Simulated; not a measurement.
# I_P in BP (F-43m), charge +2

How does the lattice of BP (F-43m) respond to I_P at charge +2, and which states lie at the filling edge? The model is a cell of 54 host atoms with 1 P taken out and 1 I put in.

Method: plane-wave PAW DFT, r2SCAN; relaxation and single points of a defect supercell at fixed charge in a uniform background.

### 1. Starting point

The cell holds 54 atoms: 27 B, 26 P and 1 I. Cell: a = 9.623 Å, b = 9.623 Å, c = 9.623 Å, α = 60.0°, β = 60.0°, γ = 60.0°. It derives from BP (space group F-43m). Nearest the centre at fractional (0.250, 0.583, 0.583): I10 at 0.00 Å, B35 at 1.96 Å, B29 at 1.96 Å, B17 at 1.96 Å, B33 at 1.96 Å, P28 at 3.21 Å, P14 at 3.21 Å, P6 at 3.21 Å. The cell carries charge +2.

The host's dielectric constants go in as inputs: 9.31 for the electrons alone, 9.42 with the ions, computed on the host (DFPT, PBEsol, on the r2SCAN cell), and a cell off the functional's own equilibrium shifts the ionic part.

The cell's shortest repeat is 9.6 Å.

### 2. Geometry, r2SCAN

Each atom starts 0.05 Å or so off its site in a random direction: a symmetric start keeps its symmetry, and would miss off-centre moves and Jahn–Teller distortions. Forces are taken on a 2×2×2 shifted mesh. The cell holds 2 electrons fewer than the neutral one, with a uniform background that keeps it neutral on the whole.

File qp2.relax/input.yaml:

```yaml
crystal:
  lattice:
    - [0.0, 6.80455623, 6.80455623]
    - [6.80455623, 0.0, 6.80455623]
    - [6.80455623, 6.80455623, 0.0]
  atoms:
    - { symbol: B, position: [0.0, 0.0, 0.0] }
    - { symbol: P, position: [0.25, 0.25, 0.25] }
    - { symbol: B, position: [0.0, 0.0, 0.33333333] }
    - { symbol: P, position: [0.25, 0.25, 0.58333333] }
    - { symbol: B, position: [0.0, 0.0, 0.66666667] }
    - { symbol: P, position: [0.25, 0.25, 0.91666667] }
    - { symbol: B, position: [0.0, 0.33333333, 0.0] }
    - { symbol: P, position: [0.25, 0.58333333, 0.25] }
    - { symbol: B, position: [0.0, 0.33333333, 0.33333333] }
    - { symbol: I, position: [0.25, 0.58333333, 0.58333333] }
    - { symbol: B, position: [0.0, 0.33333333, 0.66666667] }
    - { symbol: P, position: [0.25, 0.58333333, 0.91666667] }
    - { symbol: B, position: [0.0, 0.66666667, 0.0] }
    - { symbol: P, position: [0.25, 0.91666667, 0.25] }
    - { symbol: B, position: [0.0, 0.66666667, 0.33333333] }
    - { symbol: P, position: [0.25, 0.91666667, 0.58333333] }
    - { symbol: B, position: [0.0, 0.66666667, 0.66666667] }
    - { symbol: P, position: [0.25, 0.91666667, 0.91666667] }
    - { symbol: B, position: [0.33333333, 0.0, 0.0] }
    - { symbol: P, position: [0.58333333, 0.25, 0.25] }
    - { symbol: B, position: [0.33333333, 0.0, 0.33333333] }
    - { symbol: P, position: [0.58333333, 0.25, 0.58333333] }
    - { symbol: B, position: [0.33333333, 0.0, 0.66666667] }
    - { symbol: P, position: [0.58333333, 0.25, 0.91666667] }
    - { symbol: B, position: [0.33333333, 0.33333333, 0.0] }
    - { symbol: P, position: [0.58333333, 0.58333333, 0.25] }
    - { symbol: B, position: [0.33333333, 0.33333333, 0.33333333] }
    - { symbol: P, position: [0.58333333, 0.58333333, 0.58333333] }
    - { symbol: B, position: [0.33333333, 0.33333333, 0.66666667] }
    - { symbol: P, position: [0.58333333, 0.58333333, 0.91666667] }
    - { symbol: B, position: [0.33333333, 0.66666667, 0.0] }
    - { symbol: P, position: [0.58333333, 0.91666667, 0.25] }
    - { symbol: B, position: [0.33333333, 0.66666667, 0.33333333] }
    - { symbol: P, position: [0.58333333, 0.91666667, 0.58333333] }
    - { symbol: B, position: [0.33333333, 0.66666667, 0.66666667] }
    - { symbol: P, position: [0.58333333, 0.91666667, 0.91666667] }
    - { symbol: B, position: [0.66666667, 0.0, 0.0] }
    - { symbol: P, position: [0.91666667, 0.25, 0.25] }
    - { symbol: B, position: [0.66666667, 0.0, 0.33333333] }
    - { symbol: P, position: [0.91666667, 0.25, 0.58333333] }
    - { symbol: B, position: [0.66666667, 0.0, 0.66666667] }
    - { symbol: P, position: [0.91666667, 0.25, 0.91666667] }
    - { symbol: B, position: [0.66666667, 0.33333333, 0.0] }
    - { symbol: P, position: [0.91666667, 0.58333333, 0.25] }
    - { symbol: B, position: [0.66666667, 0.33333333, 0.33333333] }
    - { symbol: P, position: [0.91666667, 0.58333333, 0.58333333] }
    - { symbol: B, position: [0.66666667, 0.33333333, 0.66666667] }
    - { symbol: P, position: [0.91666667, 0.58333333, 0.91666667] }
    - { symbol: B, position: [0.66666667, 0.66666667, 0.0] }
    - { symbol: P, position: [0.91666667, 0.91666667, 0.25] }
    - { symbol: B, position: [0.66666667, 0.66666667, 0.33333333] }
    - { symbol: P, position: [0.91666667, 0.91666667, 0.58333333] }
    - { symbol: B, position: [0.66666667, 0.66666667, 0.66666667] }
    - { symbol: P, position: [0.91666667, 0.91666667, 0.91666667] }
  host:
    repeats: [3, 3, 3]
    atoms:
      - { symbol: B, position: [0.0, 0.0, 0.0] }
      - { symbol: P, position: [0.75, 0.75, 0.75] }
total_charge: 2
basis:
  ecutwfc: 500
  xc_grid: 2
hamiltonian:
  xc: r2scan
  pseudopotentials: { kind: paw, paw: { folder: soft_1 } }
kpoints:
  mp_grid: { grid: [2, 2, 2], shift: [0.5, 0.5, 0.5] }
scf:
  occupations: { method: fixed }
  max_iter: 100
output:
  forces: true
  charged_corrections:
    epsilon: 9.31
    static_epsilon: 9.42
    defect_position: [0.25, 0.583333, 0.583333]
relax:
  f_tol: 0.02
  max_steps: 80
  random_displacement: { amplitude: 0.05, seed: 5882 }
checkpoint:
  write: "../qp2.relax.run"
  compress: false
  write_wavefunctions: true
  write_every: 100000
```

The run is started by

```console
$ dft run input.yaml --threads 4 --pin off --max-ram 7536MiB --backend cpu --events-out ev --progress --plain --runs-dir out
```

Numbers of over 12 decimals in the logs are rounded to 6 here.

Log:

```text
[... repeated set-up lines and file paths are left out, and long positions are rounded to six places ...]
Engine: dft, aarch64-unknown-linux-gnu
Pseudopotentials: kind: paw
Pseudopotential: B, paw, valence charge 3, recommended cutoff 500 eV (meta_gga), soft_1/B.paw
Pseudopotential: P, paw, valence charge 5, recommended cutoff 500 eV (meta_gga), soft_1/P.paw
Pseudopotential: I, paw, valence charge 17, recommended cutoff 500 eV (meta_gga), soft_1/I.paw
Functional definition: r2SCAN
  parameter k0 = 0.174
  parameter k1 = 0.065
  parameter a1 = 4.9479
  exchange = r2scan_x(k0 = k0, k1 = k1, a1 = a1)
  correlation = r2scan_c
Crystal: 54 atoms, lattice volume = 630.129 Å³
Basis set: ecut = 500 eV, 16049 PW (Γ), exchange–correlation on 144×144×144 points (8 copies of the dense FFT grid, shifted against one another)
Bands: 167, of which v1, the nominal top of the filled ones, is band 113 counted from 1 (112 counted from 0)
Symmetry: 1 space group operations
k-points: 4 of 8 (time reversal used)
Non-local potential: B, projectors of the file, l = 0: 2, l = 1: 2, l = 2: 1
Non-local potential: P, projectors of the file, l = 0: 2, l = 1: 2, l = 2: 1
Non-local potential: I, projectors of the file, l = 0: 2, l = 1: 2, l = 2: 2, l = 3: 1
PAW form: soft (Blöchl's): semilocal exchange-correlation on the pseudo side does not see the compensation charge
PAW frozen core: B, regenerated for the run's functional (the file was generated under x = pbe(κ = 0.804, μ = 0.219515), c = pbe(β = 0.066725))
PAW frozen core: P, regenerated for the run's functional (the file was generated under x = pbe(κ = 0.804, μ = 0.219515), c = pbe(β = 0.066725))
PAW frozen core: I, regenerated for the run's functional (the file was generated under x = pbe(κ = 0.804, μ = 0.219515), c = pbe(β = 0.066725))
PAW one-centre angular grid: B, 302 points (default); XC on 223 of its mesh's 2233 points in the sphere
PAW one-centre angular grid: P, 302 points (default); XC on 160 Gauss nodes
PAW one-centre angular grid: I, 590 points (default); XC on 160 Gauss nodes
Initial density: superposition of atomic densities (chi_scale 0.1, normalization cell, long waves kept (reshape's long-wave potential 0.24 eV rms))
Initial wavefunctions: pseudopotential atomic-orbital guess
Functional: x = r2scan, c = r2scan; τ floored in thin density (d = 2e-4 eV/Å³)
SCF iter   1: F=—  HF=-31547.564458 eV  |F-HF|=—  |Δ(HF+E_count)|=         —  Δρ=9.07e-2  dr2=7.22e1  dr2_τ=5.90e0  ethr=3.10e-3  ⟨swp⟩=5.8  Hψ=2372  notcnv=0  defer=196
preconditioner: auto → Resta (q_TF=auto, 2.300 Å⁻¹)  ε∞=4.4  [insulator: Δε(μ)=2.246 eV  Ē_g=11.762 eV  n_scr=136 (ndim 8)  ℏωp=21.7 eV  f_vac=0.000  ε∞_Penn≈4.4]
SCF iter   2: F=—  HF=-31532.473611 eV  |F-HF|=—  |Δ(HF+E_count)|=    1.51e1  Δρ=4.53e-2  dr2=1.57e1  dr2_τ=2.48e-1  ethr=3.10e-3  ⟨swp⟩=5.0  Hψ=1241  notcnv=0  defer=198
SCF iter   3: F=—  HF=-31530.197123 eV  |F-HF|=—  |Δ(HF+E_count)|=    2.28e0  Δρ=8.61e-3  dr2=5.16e-1  dr2_τ=1.91e-2  ethr=3.10e-3  ⟨swp⟩=5.2  Hψ=1014  notcnv=0  defer=201
SCF iter   4: F=—  HF=-31530.268287 eV  |F-HF|=—  |Δ(HF+E_count)|=   7.12e-2  Δρ=2.01e-3  dr2=2.89e-2  dr2_τ=1.31e-3  ethr=2.28e-4  ⟨swp⟩=2.5  Hψ=1143  notcnv=0  defer=208
SCF iter   5: F=—  HF=-31530.269992 eV  |F-HF|=—  |Δ(HF+E_count)|=   1.70e-3  Δρ=3.54e-4  dr2=1.01e-3  dr2_τ=8.58e-5  ethr=1.28e-5  ⟨swp⟩=4.2  Hψ=939  notcnv=0  defer=208
SCF iter   6: F=—  HF=-31530.269855 eV  |F-HF|=—  |Δ(HF+E_count)|=   1.37e-4  Δρ=8.53e-5  dr2=6.22e-5  dr2_τ=3.53e-6  ethr=4.48e-7  ⟨swp⟩=2.0  Hψ=1100  notcnv=0  defer=208
SCF iter   7: F=-31530.269855 eV  HF=-31530.269858 eV  |F-HF|=2.96e-6  |Δ(HF+E_count)|=   2.75e-6  Δρ=2.37e-5  dr2=4.92e-6  dr2_τ=2.33e-7  ethr=4.42e-9  ⟨swp⟩=6.0  Hψ=2259  notcnv=0
SCF 1 converged in 7 iterations: F = -31530.269855 eV  dr2 = 4.92e-6
  greatest PAW one-centre occupation: 0.999 electrons in one spin orbital (limit 2), on the I atom at site 9 (counted from 0), in its partial waves of l = 2
relax step   1: F+E_penalty+E_count = -31530.26985479 eV  Δ(F+E_penalty+E_count) = +0.000e0 eV  max|allowed force component| = 4.366e0 eV/Å  Δτ_max = 0.0000 Å  (7 SCF iters, dr2 threshold 1.00e-5 eV, accepted)
[... the SCF cycles and remarks between the steps are left out from here to the last step ...]
relax step   2: F+E_penalty+E_count = -31533.79402809 eV  Δ(F+E_penalty+E_count) = -3.524e0 eV  max|allowed force component| = 1.379e0 eV/Å  Δτ_max = 0.1957 Å  (6 SCF iters, dr2 threshold 1.00e-4 eV, accepted)
relax step   3: F+E_penalty+E_count = -31534.34098563 eV  Δ(F+E_penalty+E_count) = -5.470e-1 eV  max|allowed force component| = 8.340e-2 eV/Å  Δτ_max = 0.1004 Å  (5 SCF iters, dr2 threshold 1.00e-4 eV, accepted)
relax step   4: F+E_penalty+E_count = -31534.34395702 eV  Δ(F+E_penalty+E_count) = -2.971e-3 eV  max|allowed force component| = 2.230e-2 eV/Å  Δτ_max = 0.0115 Å  (5 SCF iters, dr2 threshold 4.35e-7 eV, accepted)
SCF iter   1: F=—  HF=-31534.344283 eV  |F-HF|=—  |Δ(HF+E_count)|=         —  Δρ=1.08e-4  dr2=7.82e-5  dr2_τ=3.50e-5  ethr=4.61e-7  ⟨swp⟩=5.0  Hψ=1322  notcnv=0  defer=207
SCF iter   2: F=—  HF=-31534.344091 eV  |F-HF|=—  |Δ(HF+E_count)|=   1.92e-4  Δρ=5.84e-5  dr2=1.92e-5  dr2_τ=1.63e-7  ethr=3.46e-8  ⟨swp⟩=2.0  Hψ=1132  notcnv=0  defer=207
SCF iter   3: F=—  HF=-31534.344089 eV  |F-HF|=—  |Δ(HF+E_count)|=   1.93e-6  Δρ=7.66e-6  dr2=2.96e-7  dr2_τ=1.39e-8  ethr=8.51e-9  ⟨swp⟩=2.0  Hψ=908  notcnv=0  defer=207
SCF iter   4: F=-31534.344089 eV  HF=-31534.344089 eV  |F-HF|=3.95e-9  |Δ(HF+E_count)|=   7.82e-8  Δρ=1.66e-6  dr2=1.77e-8  dr2_τ=7.48e-10  ethr=4.42e-11  ⟨swp⟩=5.0  Hψ=2207  notcnv=0
SCF 5 converged in 4 iterations: F = -31534.344089 eV  dr2 = 1.77e-8
relax step   5: F+E_penalty+E_count = -31534.34408906 eV  Δ(F+E_penalty+E_count) = -1.320e-4 eV  max|allowed force component| = 3.773e-3 eV/Å  Δτ_max = 0.0021 Å  (4 SCF iters, accepted)
NSCF: frozen V_eff on 4 k-points
the band table was solved once a step of the walk had ended and its energy, with any forces and stress, was formed, with the checks that follow a solve (4087 applications of the Hamiltonian). They found nothing against the state; [...]
iter 1 solved again at ethr=7.84e-12 eV; its pass at ethr=3.10e-3 eV (dr2=1.77e-8 eV) is discarded
SCF iter   1: F=—  HF=-31534.344089 eV  |F-HF|=—  |Δ(HF+E_count)|=         —  Δρ=1.66e-6  dr2=1.77e-8  dr2_τ=7.48e-10  ethr=7.84e-12  ⟨swp⟩=1.0  Hψ=1868  notcnv=0
SCF iter   2: F=-31534.344089 eV  HF=-31534.344089 eV  |F-HF|=2.25e-9  |Δ(HF+E_count)|=   3.72e-9  Δρ=1.03e-6  dr2=6.77e-9  dr2_τ=1.01e-10  ethr=7.83e-12  ⟨swp⟩=3.0  Hψ=1568  notcnv=0
SCF 6 converged in 2 iterations: F = -31534.344089 eV  dr2 = 6.77e-9
NSCF: frozen V_eff on 4 k-points
the band table was solved once a step of the walk had ended and its energy, with any forces and stress, was formed, with the checks that follow a solve (2540 applications of the Hamiltonian). They found nothing against the state; [...]
SCF converged after 2 iterations
Free energy (F): -31534.344089 eV
Harris-Foulkes:  -31534.344089 eV  (|F-HF|=2.25e-9)
Internal energy: -31534.344089 eV  (E = F + TS)
E sigma→0 (E₀):  -31534.344089 eV
Fermi energy:    9.349384 eV
--- Per-component energies (eV) ---
  E_band       = 179.078321
  E_kinetic    = 3329.918630
  E_local      = -3959.179953  (includes V_loc(G=0)·N_el)
  E_nonlocal   = 1130.504836
  E_hartree    = 1561.443330
  E_xc         = -2758.289367
  E_vxc        = -2974.108866  (∫ρ·V_xc dr)
  E_paw        = -21669.607137  (= ΣΔE_a)
  E_vpaw       = -606.704543  (= ΣTr[D̂ρ^β])
  E_aug_tail   = -0.000655  (compensation charges beyond the density's cutoff)
  E_vtau       = 135.761639  (kinetic-family band-sum trace: ∫τ·v_τ [+ j·A + Jᵃ·Aᵃ] dr)
  E_ewald      = -9166.347025
  E_core_change = -2.786748  (= ΣΔE_core)
  E_smearing   = -0.000000  (= −TS)
  E_closure    = 0.000000  (closes the sum)
  E_deformation_potential = 33.182081  (in the stress; not in F)
  Σ components = -31534.344089   (vs F -31534.344089, Δ=0.00e0)
--- Forces (eV/Å), atoms counted from 1 ---
  atom   1  B      0.00124456    -0.00118931    -0.00060100
  atom   2  P     -0.00039443    -0.00013812     0.00071683
  [... 5 atoms left out ...]
  atom   8  P     -0.00027775    -0.00135102     0.00226948
  [... 1 atom left out ...]
  atom  10  I      0.00178439     0.00012445     0.00374755
  [... 3 atoms left out ...]
  atom  14  P     -0.00070445    -0.00212523     0.00015776
  [... 1 atom left out ...]
  atom  16  P     -0.00143779    -0.00064294    -0.00176254
  atom  17  B     -0.00024624     0.00091296     0.00172199
  [... 4 atoms left out ...]
  atom  22  P     -0.00144459     0.00131947    -0.00231275
  [... 3 atoms left out ...]
  atom  26  P      0.00104146    -0.00045461    -0.00065293
  [... 2 atoms left out ...]
  atom  29  B      0.00239326    -0.00165205     0.00100330
  [... 3 atoms left out ...]
  atom  33  B     -0.00079857     0.00126405    -0.00105445
  [... 1 atom left out ...]
  atom  35  B      0.00055805     0.00154796    -0.00013233
  [... 19 atoms left out ...]
  max |Σ_I F_I| component: 1.91e-3 eV/Å
--- Charged-cell corrections in eV (Makov–Payne, q = +2.000 e, ε = 9.420) ---
  F (periodic)     = -31534.344089  (uncorrected; the corrections below are reported, never added to it)
  E_corr1          = +1.029977  (monopole, q²α_M/2εL)
  F Makov-Payne    = -31533.314112  (F + E_corr1; no measured alignment; for a localised charge, not one spread in a band: unchecked)
  no potential alignment in this run, which stands beside a crystal: run the host's input off dft write-host-input, and read the two finished runs by dft place-levels (neither reads a slab, a wire or a sheet, whose cell leaves a vacuum)
--- Band table (eV) ---
  k-point 0: bands = ["-39.5308", "-39.5281", "-39.5281", "-39.5125", [... 159 left out ...] "15.5949", "15.9506", "16.1339", "16.1340"]
  k-point 1: bands = ["-39.5308", "-39.5281", "-39.5281", "-39.5125", [... 159 left out ...] "15.9263", "15.9698", "16.0522", "16.1125"]
  [... further k-points left out ...]
--- Relaxed structure (5 steps of the walk, 5 accepted, 0 SCFs on fresh bases) ---
  F+E_penalty+E_count = -31534.34408906 eV   max|allowed force component| = 3.773e-3 eV/Å
  atoms:
    - { symbol: B, position: [0.000157, 0.000177, 0.000193] }
    - { symbol: P, position: [0.249993, 0.250106, 0.250128] }
    [... 5 atoms left out ...]
    - { symbol: P, position: [0.249296, 0.582355, 0.246365] }
    [... 1 atom left out ...]
    - { symbol: I, position: [0.250552, 0.583562, 0.583650] }
    [... 3 atoms left out ...]
    - { symbol: P, position: [0.249459, 0.922357, 0.246196] }
    [... 1 atom left out ...]
    - { symbol: P, position: [0.249445, 0.922624, 0.582520] }
    - { symbol: B, position: [-0.032559, 0.677635, 0.677650] }
    [... 4 atoms left out ...]
    - { symbol: P, position: [0.589322, 0.246157, 0.582530] }
    [... 3 atoms left out ...]
    - { symbol: P, position: [0.589313, 0.582509, 0.246176] }
    [... 2 atoms left out ...]
    - { symbol: B, position: [0.344597, 0.300450, 0.677668] }
    [... 3 atoms left out ...]
    - { symbol: B, position: [0.344570, 0.677630, 0.300534] }
    [... 1 atom left out ...]
    - { symbol: B, position: [0.344963, 0.678020, 0.678043] }
    [... 19 atoms left out ...]
```

It took 2.7 min on 4 threads of Arm Neoverse V1, shared host; peak memory 3.1 GiB; 11 min of CPU time.

Relaxation path:

| step | energy less that of the first step (eV) | largest force component (eV/Å) |
| --- | --- | --- |
| 1 | 0.0000 | 4.3663 |
| 2 | -3.5242 | 1.3790 |
| 3 | -4.0711 | 0.0834 |
| 4 | -4.0741 | 0.0223 |
| 5 | -4.0742 | 0.0038 |

The atoms that moved most (Å, from the sites as typed, ahead of the random displacement, the mean shift of all atoms taken out):

| atom | dx | dy | dz | length |
| --- | --- | --- | --- | --- |
| B35 | 0.153 | 0.153 | 0.153 | 0.266 |
| B29 | -0.150 | 0.148 | -0.150 | 0.259 |
| B17 | 0.148 | -0.150 | -0.150 | 0.259 |
| B33 | -0.150 | -0.150 | 0.148 | 0.259 |
| P12 | 0.034 | 0.034 | -0.013 | 0.049 |
| P28 | -0.013 | 0.034 | 0.034 | 0.049 |
| P16 | 0.034 | -0.012 | 0.034 | 0.049 |
| P4 | -0.033 | -0.015 | -0.033 | 0.049 |

The largest force component ends at 0.0038 eV/Å, within the tolerance of 0.02 eV/Å. The energy fell by 4.07 eV, counted from the randomly displaced start.

Neighbours of I10 at the end:

| atom | distance (Å) |
| --- | --- |
| B17 | 2.224 |
| B29 | 2.224 |
| B33 | 2.225 |
| B35 | 2.226 |
| P12 | 3.252 |
| P28 | 3.252 |
| P16 | 3.252 |
| P6 | 3.253 |
| P22 | 3.253 |
| P48 | 3.253 |
| P52 | 3.254 |
| P26 | 3.254 |
| P14 | 3.254 |
| P4 | 3.257 |
| P46 | 3.257 |
| P8 | 3.258 |

[end of part 1 of 2]

[Logs are printed without paths, hosts, clocks, repeated set-up lines and the standing remarks that a program may print on its own settings, such as how far it seeks lower states.]

[Hosts, paths, dates, database ids (printed as entryN), source tags and the programs' standing remarks are cut or masked in the printed files.]

[A defect's name tells the site on which it was built; relaxed atoms can leave that site.]

[For some hosts the program warned that the k-mesh of the response run may be too coarse for force constants and the static dielectric constant; such warnings are not shown here.]
